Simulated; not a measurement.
Rows from a G0W0 calculation on ZnF2 (P4_2/mnm) (G0W0 on LDA+U, plane waves, PAW; 4×4×4 mesh, 289 empty bands, screening to 150 eV), in eV. Spin-orbit coupling is left out.

```tsv
row	k	band	start	Σx	Σc at the solution	Vxc
A	Γ	c2	12.457	-12.508	-4.726	-19.556
B	Γ	v2	2.168	-32.488	6.246	-24.435
C	(0.000, -0.500, -0.500)	c1	11.880	-12.990	-4.522	-19.848
D	Γ	v1	2.304	-38.688	5.831	-31.413
E	(0.000, -0.500, -0.500)	v1	2.453	-36.901	5.754	-29.678
F	Γ	c1	6.612	-9.870	-3.777	-15.281
```

**Question.** Give the quasiparticle energies and the shift of each level.

The quasiparticle equation reads E = start + Σx + Σc(E) − Vxc.

```tsv
row	E (eV)	shift (eV)
A	14.778	+2.321
B	0.361	−1.807
C	14.215	+2.336
D	0.859	−1.445
E	0.983	−1.469
F	8.246	+1.634
```

Limits: not at the basis limit; d shell near the gap, gap tends to lie low; coarse k mesh.

Cost of the run (G0W0, LDA+U, ZnF2, 6 atoms, k-mesh 4×4×4, cutoff 420 eV, 289 empty bands, screening cutoff 150 eV, contour deformation): 24 s of wall time on 1 × NVIDIA H100 80GB HBM3 (shared by up to 3 runs) with 3 threads of AMD EPYC 7R13 (Zen 3), shared host.

[Paths, hosts, dates, memory and timing lines, banners, echoed tables and standing remarks are left out of the program output.]

[Logs are printed without paths, hosts, clocks, repeated set-up lines and the standing remarks that a program may print on its own settings, such as how far it seeks lower states.]

[Runs of the session that timed out or met a known fault of the program may be left out.]

[Cells called generated may have been cut or substituted from an entry of the Crystallography Open Database or the Materials Project.]

[Hosts, paths, dates, database ids (printed as entryN), source tags and the programs' standing remarks are cut or masked in the printed files.]
